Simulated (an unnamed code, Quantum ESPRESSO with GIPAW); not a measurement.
# Working through the 17O shielding tensor of LiTaO3

A GIPAW calculation (PBEsol, plane-wave PAW, Quantum ESPRESSO with GIPAW in a patched development version; no macroscopic shape term) gives this shielding tensor, in ppm and Cartesian axes, for one O site of LiTaO3 (atom 3; bound to Ta2Li2; site symmetry 1):

```
    -18.69      -55.24      118.25
    -50.73     -216.32      -51.76
    129.49      -48.72     -116.39
```

The cell is the R3c form of a database entry, atoms relaxed, static and at 0 K, with no spin-orbit coupling beside its heavy atoms.

**Task.** Find the isotropic shielding, the principal values, span and skew, and the reduced anisotropy and asymmetry.

1. The isotropic value is a third of the trace: (-18.69 − 216.32 − 116.39) / 3 = -117.1 ppm.

2. Line positions depend to first order on the symmetric part alone, (σ + σᵀ)/2. The antisymmetric part, at most 5.6 ppm here, drops out. Less the isotropic value, the symmetric part is

```
     98.44      -52.98      123.87
    -52.98      -99.19      -50.24
    123.87      -50.24        0.74
```

3. For this traceless matrix D, let p = tr(D²)/6 = 10147 and q = det(D)/2 = 961776. With φ = arccos(q / p^(3/2)) / 3 = 6.59°, the eigenvalues are 2√p cos(φ + 120°·m): 200.1, -80.0 and -120.1. So σ11 = -237.2, σ22 = -197.2 and σ33 = 83.0 ppm.

4. Span Ω = σ33 − σ11 = 320.2 ppm. Skew κ = 3(σ_iso − σ22)/Ω = 0.75.

5. In the Haeberlen order, zz is the value farthest from σ_iso (83.0), yy the nearest (-197.2). The reduced anisotropy is σ_zz − σ_iso = 200.1 ppm and η = (σ_yy − σ_xx)/(σ_zz − σ_iso) = 0.20.

6. From the shielding alone, a static powder pattern of a rigid site is 320.2 ppm wide, with its peak 280.2 ppm from the most shielded edge; the quadrupolar coupling of this nucleus reshapes it and can swamp it.

Measured cost of this study's runs, whether or not they are used above (PBEsol, LiTaO3, 10 atoms, k-mesh 4×4×4, cutoff 55 Ry), all on 4 MPI ranks of Arm Neoverse V1, shared host:

| program | run | wall time |
| --- | --- | --- |
| Quantum ESPRESSO's pw.x | SCF | 1.9 min |
| Quantum ESPRESSO's gipaw.x | NMR shieldings | 13 min |

Each time is that of one step. Some steps read the files of earlier runs, which need not all be listed here.

[Banner, clock, file and message-heading lines were taken out of the pw.x and gipaw.x logs.]

[Logs are printed without paths, hosts, clocks, repeated set-up lines and the standing remarks that a program may print on its own settings, such as how far it seeks lower states.]

[Hosts, paths, dates, database ids (printed as entryN), source tags and the programs' standing remarks are cut or masked in the printed files.]

[This study's Quantum ESPRESSO runs used a patched development version (8.0dev).]
